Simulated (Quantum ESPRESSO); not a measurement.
## CrSe2: magnetocrystalline anisotropy

Aim: the energy of CrSe2 with its moments along several crystal axes.

Method: PBE; plane waves with PseudoDojo 0.4.1 SR PBE standard potentials, then spin–orbit coupling on the fully relativistic files of the same set, in Quantum ESPRESSO 7.5.

### Step 1. The structure

Symmetry: P-3m1, No. 164, trigonal system. Conventional cell: a = 3.528 Å, b = 3.528 Å, c = 5.773 Å, α = 90.00°, β = 90.00°, γ = 120.00°. Nearest to Cr lie 6 Se at 2.49 Å. Se has 3 Cr at 2.49 Å nearest. Farther neighbours and most contacts between anions are not listed.

The cell comes from Materials Project 2023-11-01, a database of computed structures, and need not be the stable phase.

### Step 2. Collinear run on scalar-relativistic files

Contents of pw.in:

```
&CONTROL
  calculation = 'scf'
  prefix = 'pwscf'
  outdir = './tmp'
  pseudo_dir = './pseudo'
  disk_io = 'low'
/
&SYSTEM
  ibrav = 0
  celldm(1) = 8
  nat = 3
  ntyp = 2
  ecutwfc = 70
  nbnd = 33
  occupations = 'smearing'
  smearing = 'fd'
  degauss = 0.00367493
  nspin = 2
  starting_magnetization(1) = 0.2143
  starting_magnetization(2) = 0
/
&ELECTRONS
  conv_thr = 6d-11
  electron_maxstep = 150
  mixing_beta = 0.3
/
ATOMIC_SPECIES
Cr     51.9961 Cr.upf
Se     78.9710 Se.upf
CELL_PARAMETERS alat
   0.8333847648077    0.0000000000000    0.0000000000000
  -0.4166923824039    0.7217323774408    0.0000000000000
   0.0000000000000    0.0000000000000    1.3636799600999
ATOMIC_POSITIONS crystal
Cr      0.0000000000    0.0000000000    0.0000000000
Se      0.6666666700    0.3333333300    0.7528510100
Se      0.3333333300    0.6666666700    0.2471489900
K_POINTS automatic
8 8 4 0 0 0
```

On the command line:

```console
> OMP_NUM_THREADS=1 mpirun -n 4 pw.x -nk 4 -in pw.in > pw.out
```

Numbers of over 12 decimals in the logs are rounded to 6 here.

Output:

```text
Program PWSCF v.7.5 starts

     Message from routine setup:
     using ibrav=0 with symmetry is DISCOURAGED, use correct ibrav instead

     K-points division:     npool     =       4
     Subspace diagonalization in iterative solution of the eigenvalue problem:

     G-vector sticks info
     --------------------
     sticks:   dense  smooth     PW     G-vecs:    dense   smooth      PW
     Sum         847     847    253                33233    33233    5275

     Using Slab Decomposition

     bravais-lattice index     =            0
     lattice parameter (alat)  =       8.0000  a.u.
     unit-cell volume          =     419.9564 (a.u.)^3
     number of atoms/cell      =            3
     number of atomic types    =            2
     number of electrons       =        46.00
     number of Kohn-Sham states=           33
     kinetic-energy cutoff     =      70.0000  Ry
     charge density cutoff     =     280.0000  Ry
     scf convergence threshold =      6.0E-11
     mixing beta               =       0.3000
     number of iterations used =            8  plain     mixing
     Exchange-correlation= PBE
                           (   1   4   3   4   0   0   0)

     celldm(1)=   8.000000  celldm(2)=   0.000000  celldm(3)=   0.000000
     celldm(4)=   0.000000  celldm(5)=   0.000000  celldm(6)=   0.000000

     crystal axes: (cart. coord. in units of alat)
               a(1) = (   0.833385   0.000000   0.000000 )
               a(2) = (  -0.416692   0.721732   0.000000 )
               a(3) = (   0.000000   0.000000   1.363680 )

     reciprocal axes: (cart. coord. in units 2 pi/alat)
               b(1) = (  1.199926  0.692778 -0.000000 )
               b(2) = (  0.000000  1.385555  0.000000 )
               b(3) = (  0.000000 -0.000000  0.733310 )

     PseudoPot. # 1 for Cr read from file:
     Cr.upf
     Pseudo is Norm-conserving + core correction, Zval = 14.0
     Generated using ONCVPSP code by D. R. Hamann
     Using radial grid of 1638 points,  6 beta functions with:
                l(1) =   0
                l(2) =   0
                l(3) =   1
                l(4) =   1
                l(5) =   2
                l(6) =   2

     PseudoPot. # 2 for Se read from file:
     Se.upf
     Pseudo is Norm-conserving + core correction, Zval = 16.0
     Generated using ONCVPSP code by D. R. Hamann
     Using radial grid of 1214 points,  6 beta functions with:
                l(1) =   0
                l(2) =   0
                l(3) =   1
                l(4) =   1
                l(5) =   2
                l(6) =   2

     atomic species   valence    mass     pseudopotential
     Cr               14.00    51.99610     Cr( 1.00)
     Se               16.00    78.97100     Se( 1.00)

     Starting magnetic structure
     atomic species   magnetization
     Cr              0.214
     Se              0.000

     12 Sym. Ops., with inversion, found

   Cartesian axes

     site n.     atom                  positions (alat units)
         1        Cr     tau(   1) = (   0.0000000   0.0000000   0.0000000  )
         2        Se     tau(   2) = (   0.4166924   0.2405775   1.0266478  )
         3        Se     tau(   3) = (  -0.0000000   0.4811549   0.3370321  )

     number of k points=    35  Fermi-Dirac smearing, width (Ry)=  0.0037
                       cart. coord. in units 2pi/alat
        k(    1) = (   0.0000000   0.0000000   0.0000000), wk =   0.0039062
        k(    2) = (   0.0000000   0.0000000   0.1833275), wk =   0.0078125
        k(    3) = (   0.0000000   0.0000000  -0.3666549), wk =   0.0039062
        k(    4) = (   0.0000000   0.1731944   0.0000000), wk =   0.0234375
        k(    5) = (   0.0000000   0.1731944   0.1833275), wk =   0.0234375
        [... 30 further k-points ...]

     Dense  grid:    33233 G-vectors     FFT dimensions: (  36,  36,  60)

     Generating pointlists ...
     new r_m :   0.2423 (alat units)  1.9386 (a.u.) for type    1
     new r_m :   0.2423 (alat units)  1.9386 (a.u.) for type    2

     Initial potential from superposition of free atoms

     starting charge      45.9984, renormalised to      46.0000
     Starting wfcs are   28 randomized atomic wfcs +    5 random wfcs

     Self-consistent Calculation

     iteration #  1     ecut=    70.00 Ry     beta= 0.30
     Davidson diagonalization with overlap
     ethr =  1.00E-02,  avg # of iterations =  6.0

     total energy              =    -662.58238163 Ry
     estimated scf accuracy    <       1.35511037 Ry

     total magnetization       =     2.00 Bohr mag/cell
     absolute magnetization    =     2.28 Bohr mag/cell

     iteration #  2     ecut=    70.00 Ry     beta= 0.30
     Davidson diagonalization with overlap
     ethr =  2.95E-03,  avg # of iterations =  2.1

     total energy              =    -662.44482659 Ry
     estimated scf accuracy    <       5.78735230 Ry

     total magnetization       =     1.72 Bohr mag/cell
     absolute magnetization    =     1.97 Bohr mag/cell

     iteration #  3     ecut=    70.00 Ry     beta= 0.30
     Davidson diagonalization with overlap
     ethr =  2.95E-03,  avg # of iterations =  1.6

     total energy              =    -663.01380969 Ry
     estimated scf accuracy    <       0.12099915 Ry

     total magnetization       =     2.10 Bohr mag/cell
     absolute magnetization    =     2.81 Bohr mag/cell

     [... further iterations left out ...]

     iteration # 12     ecut=    70.00 Ry     beta= 0.30
     Davidson diagonalization with overlap
     ethr =  8.08E-11,  avg # of iterations =  2.6

     total energy              =    -663.03610749 Ry
     estimated scf accuracy    <       0.00000001 Ry

     total magnetization       =     2.21 Bohr mag/cell
     absolute magnetization    =     3.24 Bohr mag/cell

     iteration # 13     ecut=    70.00 Ry     beta= 0.30
     Davidson diagonalization with overlap
     ethr =  2.35E-11,  avg # of iterations =  2.0

     total energy              =    -663.03610750 Ry
     estimated scf accuracy    <          5.9E-10 Ry

     total magnetization       =     2.21 Bohr mag/cell
     absolute magnetization    =     3.24 Bohr mag/cell

     iteration # 14     ecut=    70.00 Ry     beta= 0.30
     Davidson diagonalization with overlap
     ethr =  1.28E-12,  avg # of iterations =  2.7

     total energy              =    -663.03610750 Ry
     estimated scf accuracy    <          1.9E-10 Ry

     total magnetization       =     2.21 Bohr mag/cell
     absolute magnetization    =     3.24 Bohr mag/cell

     iteration # 15     ecut=    70.00 Ry     beta= 0.30
     Davidson diagonalization with overlap
     ethr =  4.14E-13,  avg # of iterations =  2.0

     Magnetic moment per site  (integrated on atomic sphere of radius R)
     atom   1 (R=0.242)  charge= 12.0799  magn=  2.4681
     atom   2 (R=0.242)  charge= 13.6624  magn= -0.1833
     atom   3 (R=0.242)  charge= 13.6624  magn= -0.1833

     End of self-consistent calculation

     [... lines left out ...]
     the Fermi energy is    10.1082 ev

!    total energy              =    -663.03610750 Ry
     estimated scf accuracy    <          2.3E-11 Ry
     smearing contrib. (-TS)   =      -0.00118298 Ry
     internal energy E=F+TS    =    -663.03492453 Ry

     The total energy is F=E-TS. E is the sum of the following terms:
     one-electron contribution =    -374.25590037 Ry
     hartree contribution      =     199.18620237 Ry
     xc contribution           =    -123.29305975 Ry
     ewald contribution        =    -364.67216678 Ry

     total magnetization       =     2.21 Bohr mag/cell
     absolute magnetization    =     3.24 Bohr mag/cell

     convergence has been achieved in  15 iterations

=------------------------------------------------------------------------------=
   JOB DONE.
=------------------------------------------------------------------------------=
```

Wall time 53 s (4 MPI ranks of Arm Neoverse V1, shared host); peak memory 0.45 GiB; 3.5 min of CPU time.

Spin moment in the atom's sphere by atom:

| atom | spin moment in the atom's sphere (μB) |
| --- | --- |
| Cr1 | 2.47 |
| Se2 | -0.18 |
| Se3 | -0.18 |

Numbers from this step:

```yaml
smearing_term_ts: 0.01610 eV
magnetization: 2.213 μB
absolute_magnetization: 3.244 μB
final_state: ferromagnetic
```

### Step 3. One pass along [001] on 10×10×5

Each pass runs in a folder of its own that holds a copy of a collinear save from that input. The collinear spin density is turned to the axis, and its potential is diagonalised once with spin–orbit coupling on fully relativistic PseudoDojo files; the sums over occupied states, with the smearing term, are then compared.

Contents of pass.in:

```
&CONTROL
  calculation = 'nscf'
  prefix = 'pwscf'
  outdir = './tmp'
  pseudo_dir = './pseudo_fr'
  disk_io = 'nowf'
/
&SYSTEM
  ibrav = 0
  celldm(1) = 8
  nat = 3
  ntyp = 2
  ecutwfc = 70
  nbnd = 62
  occupations = 'smearing'
  smearing = 'fd'
  degauss = 0.00367493
  noncolin = .true.
  lspinorb = .true.
  lforcet = .true.
  starting_magnetization(1) = 0.2143
  angle1(1) = 0
  angle2(1) = 0
  starting_magnetization(2) = 0
  angle1(2) = 0
  angle2(2) = 0
/
&ELECTRONS
  conv_thr = 6d-11
  electron_maxstep = 150
  mixing_beta = 0.3
  startingpot = 'file'
  startingwfc = 'random'
  diago_thr_init = 1d-09
  diago_full_acc = .true.
/
ATOMIC_SPECIES
Cr     51.9961 Cr.upf
Se     78.9710 Se.upf
CELL_PARAMETERS alat
   0.8333847648077    0.0000000000000    0.0000000000000
  -0.4166923824039    0.7217323774408    0.0000000000000
   0.0000000000000    0.0000000000000    1.3636799600999
ATOMIC_POSITIONS crystal
Cr      0.0000000000    0.0000000000    0.0000000000
Se      0.6666666700    0.3333333300    0.7528510100
Se      0.3333333300    0.6666666700    0.2471489900
K_POINTS automatic
10 10 5 0 0 0
```

On the command line:

```console
> OMP_NUM_THREADS=1 mpirun -n 4 pw.x -nk 4 -in pass.in > pass.out
```

Output:

```text
[banner, memory and clock lines left out]
Program PWSCF v.7.5 starts

     Fixed quantization axis for GGA:     0.000000    0.000000    1.000000
     Message from routine setup:
     using ibrav=0 with symmetry is DISCOURAGED, use correct ibrav instead

     bravais-lattice index     =            0
     lattice parameter (alat)  =       8.0000  a.u.
     unit-cell volume          =     419.9564 (a.u.)^3
     number of atoms/cell      =            3
     number of atomic types    =            2
     number of electrons       =        46.00
     number of Kohn-Sham states=           62
     kinetic-energy cutoff     =      70.0000  Ry
     charge density cutoff     =     280.0000  Ry
     Exchange-correlation= PBE
                           (   1   4   3   4   0   0   0)
     Noncollinear calculation with spin-orbit

     [... lines left out ...]
     PseudoPot. # 1 for Cr read from file:
     Cr.upf
     Pseudo is Norm-conserving + core correction, Zval = 14.0

     PseudoPot. # 2 for Se read from file:
     Se.upf
     Pseudo is Norm-conserving + core correction, Zval = 16.0

     atomic species   valence    mass     pseudopotential
     Cr               14.00    51.99610     Cr( 1.00)
     Se               16.00    78.97100     Se( 1.00)

     12 Sym. Ops., with inversion, found

   Cartesian axes

     site n.     atom                  positions (alat units)
         1        Cr     tau(   1) = (   0.0000000   0.0000000   0.0000000  )
         2        Se     tau(   2) = (   0.4166924   0.2405775   1.0266478  )
         3        Se     tau(   3) = (  -0.0000000   0.4811549   0.3370321  )

     number of k points=    58  Fermi-Dirac smearing, width (Ry)=  0.0037

     Dense  grid:    33233 G-vectors     FFT dimensions: (  36,  36,  60)

     Generating pointlists ...
     new r_m :   0.2423 (alat units)  1.9386 (a.u.) for type    1
     new r_m :   0.2423 (alat units)  1.9386 (a.u.) for type    2
     Message from routine read_rhog:
     some spin components not found

 -----------
Spin angles Theta, Phi (degree) =   0.0000  0.0000
 -----------

     The potential is recalculated from file :
     [... lines left out ...]
     Starting wfcs are random

     Band Structure Calculation
     Davidson diagonalization with overlap

     ethr =  1.00E-09,  avg # of iterations = 51.5

     End of band structure calculation

------
 eband, Ef (eV) =   -962.606041        10.124579
------
     [... lines left out ...]
     the Fermi energy is    10.1246 ev
     (compare with:    10.1082 eV, computed in scf)
```

Run time: 2.7 min. Hardware: 4 MPI ranks; peak memory 0.42 GiB; 11 min of CPU time.

### Step 4. One pass along [100] on 10×10×5

Edit pass.in of step 3 so:

```diff
@@ -21,6 +21,6 @@
   starting_magnetization(1) = 0.2143
-  angle1(1) = 0
+  angle1(1) = 90
   angle2(1) = 0
   starting_magnetization(2) = 0
-  angle1(2) = 0
+  angle1(2) = 90
   angle2(2) = 0
```

Output:

```text
     [... lines left out ...]
Program PWSCF v.7.5 starts
     [... lines left out ...]
     number of atoms/cell      =            3
     [... lines left out ...]
     number of electrons       =        46.00
     number of Kohn-Sham states=           62
     kinetic-energy cutoff     =      70.0000  Ry
     charge density cutoff     =     280.0000  Ry
     [... lines left out ...]
     Noncollinear calculation with spin-orbit
     [... lines left out ...]
      4 Sym. Ops., with inversion, found
     [... lines left out ...]
     number of k points=   141  Fermi-Dirac smearing, width (Ry)=  0.0037
     [... lines left out ...]
Spin angles Theta, Phi (degree) =  90.0000  0.0000
     [... lines left out ...]
     the Fermi energy is    10.1213 ev
     (compare with:    10.1082 eV, computed in scf)
```

The job ended after 6.3 min (4 MPI ranks; peak memory 0.42 GiB; 25 min of CPU time).

### Step 5. One pass along [210] on 10×10×5

Edit pass.in of step 4 so:

```diff
@@ -22,6 +22,6 @@
   angle1(1) = 90
-  angle2(1) = 0
+  angle2(1) = 30
   starting_magnetization(2) = 0
   angle1(2) = 90
-  angle2(2) = 0
+  angle2(2) = 30
 /
```

Output:

```text
     [... lines left out ...]
Program PWSCF v.7.5 starts
     [... lines left out ...]
     number of atoms/cell      =            3
     [... lines left out ...]
     number of electrons       =        46.00
     number of Kohn-Sham states=           62
     kinetic-energy cutoff     =      70.0000  Ry
     charge density cutoff     =     280.0000  Ry
     [... lines left out ...]
     Noncollinear calculation with spin-orbit
     [... lines left out ...]
      4 Sym. Ops., with inversion, found
     [... lines left out ...]
     number of k points=   141  Fermi-Dirac smearing, width (Ry)=  0.0037
     [... lines left out ...]
Spin angles Theta, Phi (degree) =  90.0000 30.0000
     [... lines left out ...]
     the Fermi energy is    10.1213 ev
     (compare with:    10.1082 eV, computed in scf)
```

The job ended after 6.2 min (4 MPI ranks; peak memory 0.42 GiB; 25 min of CPU time).

### Step 6. The smearing term

The sum of energies times occupations is what pw.x prints as eband (for fewer than 100 k points). With Fermi–Dirac smearing the quantity to compare holds −TS as well, computed here from the energies and weights in the run's XML file (meV a cell, from the first axis, mesh 10×10×5):

| axis | plain sum | −TS | free energy |
| --- | --- | --- | --- |
| [001] | 0.0000 | 0.0000 | 0.0000 |
| [100] | 0.1697 | -0.2821 | -0.1124 |
| [210] | 0.1747 | -0.2860 | -0.1113 |

### Step 7. Side by side

A pass yields neither state nor moment: for the force theorem these columns are the collinear run's. Anisotropy, by row:

| way | mesh | axis | state | energy less the first axis' (meV a primitive cell) | largest spin moment (μB) | CPU time (s) |
| --- | --- | --- | --- | --- | --- | --- |
| force theorem | 10x10x5 | [001] | ferromagnetic | 0 | 2.468 | 649.6 |
| force theorem | 10x10x5 | [100] | ferromagnetic | -0.1124 | 2.468 | 1516 |
| force theorem | 10x10x5 | [210] | ferromagnetic | -0.1113 | 2.468 | 1499 |

### Step 8. Results

| Property | Result |
| --- | --- |
| state | ferromagnetic |
| largest spin moment | 2.47 μB |
| easy axis of those tried, on this mesh | not resolved |
| energy along [100] less [001] (force theorem) | -0.112 meV a primitive cell, -0.29 MJ/m³ |

What this shows: On 10×10×5, leaving out the smearing term would shift a difference by 0.29 meV, against 0.11 meV for the largest, and would turn a sign. Differences this small usually change with the mesh, so the easy axis is taken as not resolved. One mesh cannot show that the size is converged, and with itinerant moments even the sign can change with the mesh. Shape anisotropy is not included. The moments were started parallel in the primitive cell; if the crystal orders otherwise, its anisotropy is another. The cutoff lies under the 94 Ry that these files are usually run at.

[Logs and program files are shortened in this print: banners, set-up blocks, solver, clock and traceback lines can be left out without a mark of their own.]

[Logs are printed without paths, hosts, clocks, repeated set-up lines and the standing remarks that a program may print on its own settings, such as how far it seeks lower states.]

[Hosts, paths, dates, database ids (printed as entryN), source tags and the programs' standing remarks are cut or masked in the printed files.]

[Where a cell is said to come from a database of computed structures, the database is the Materials Project.]
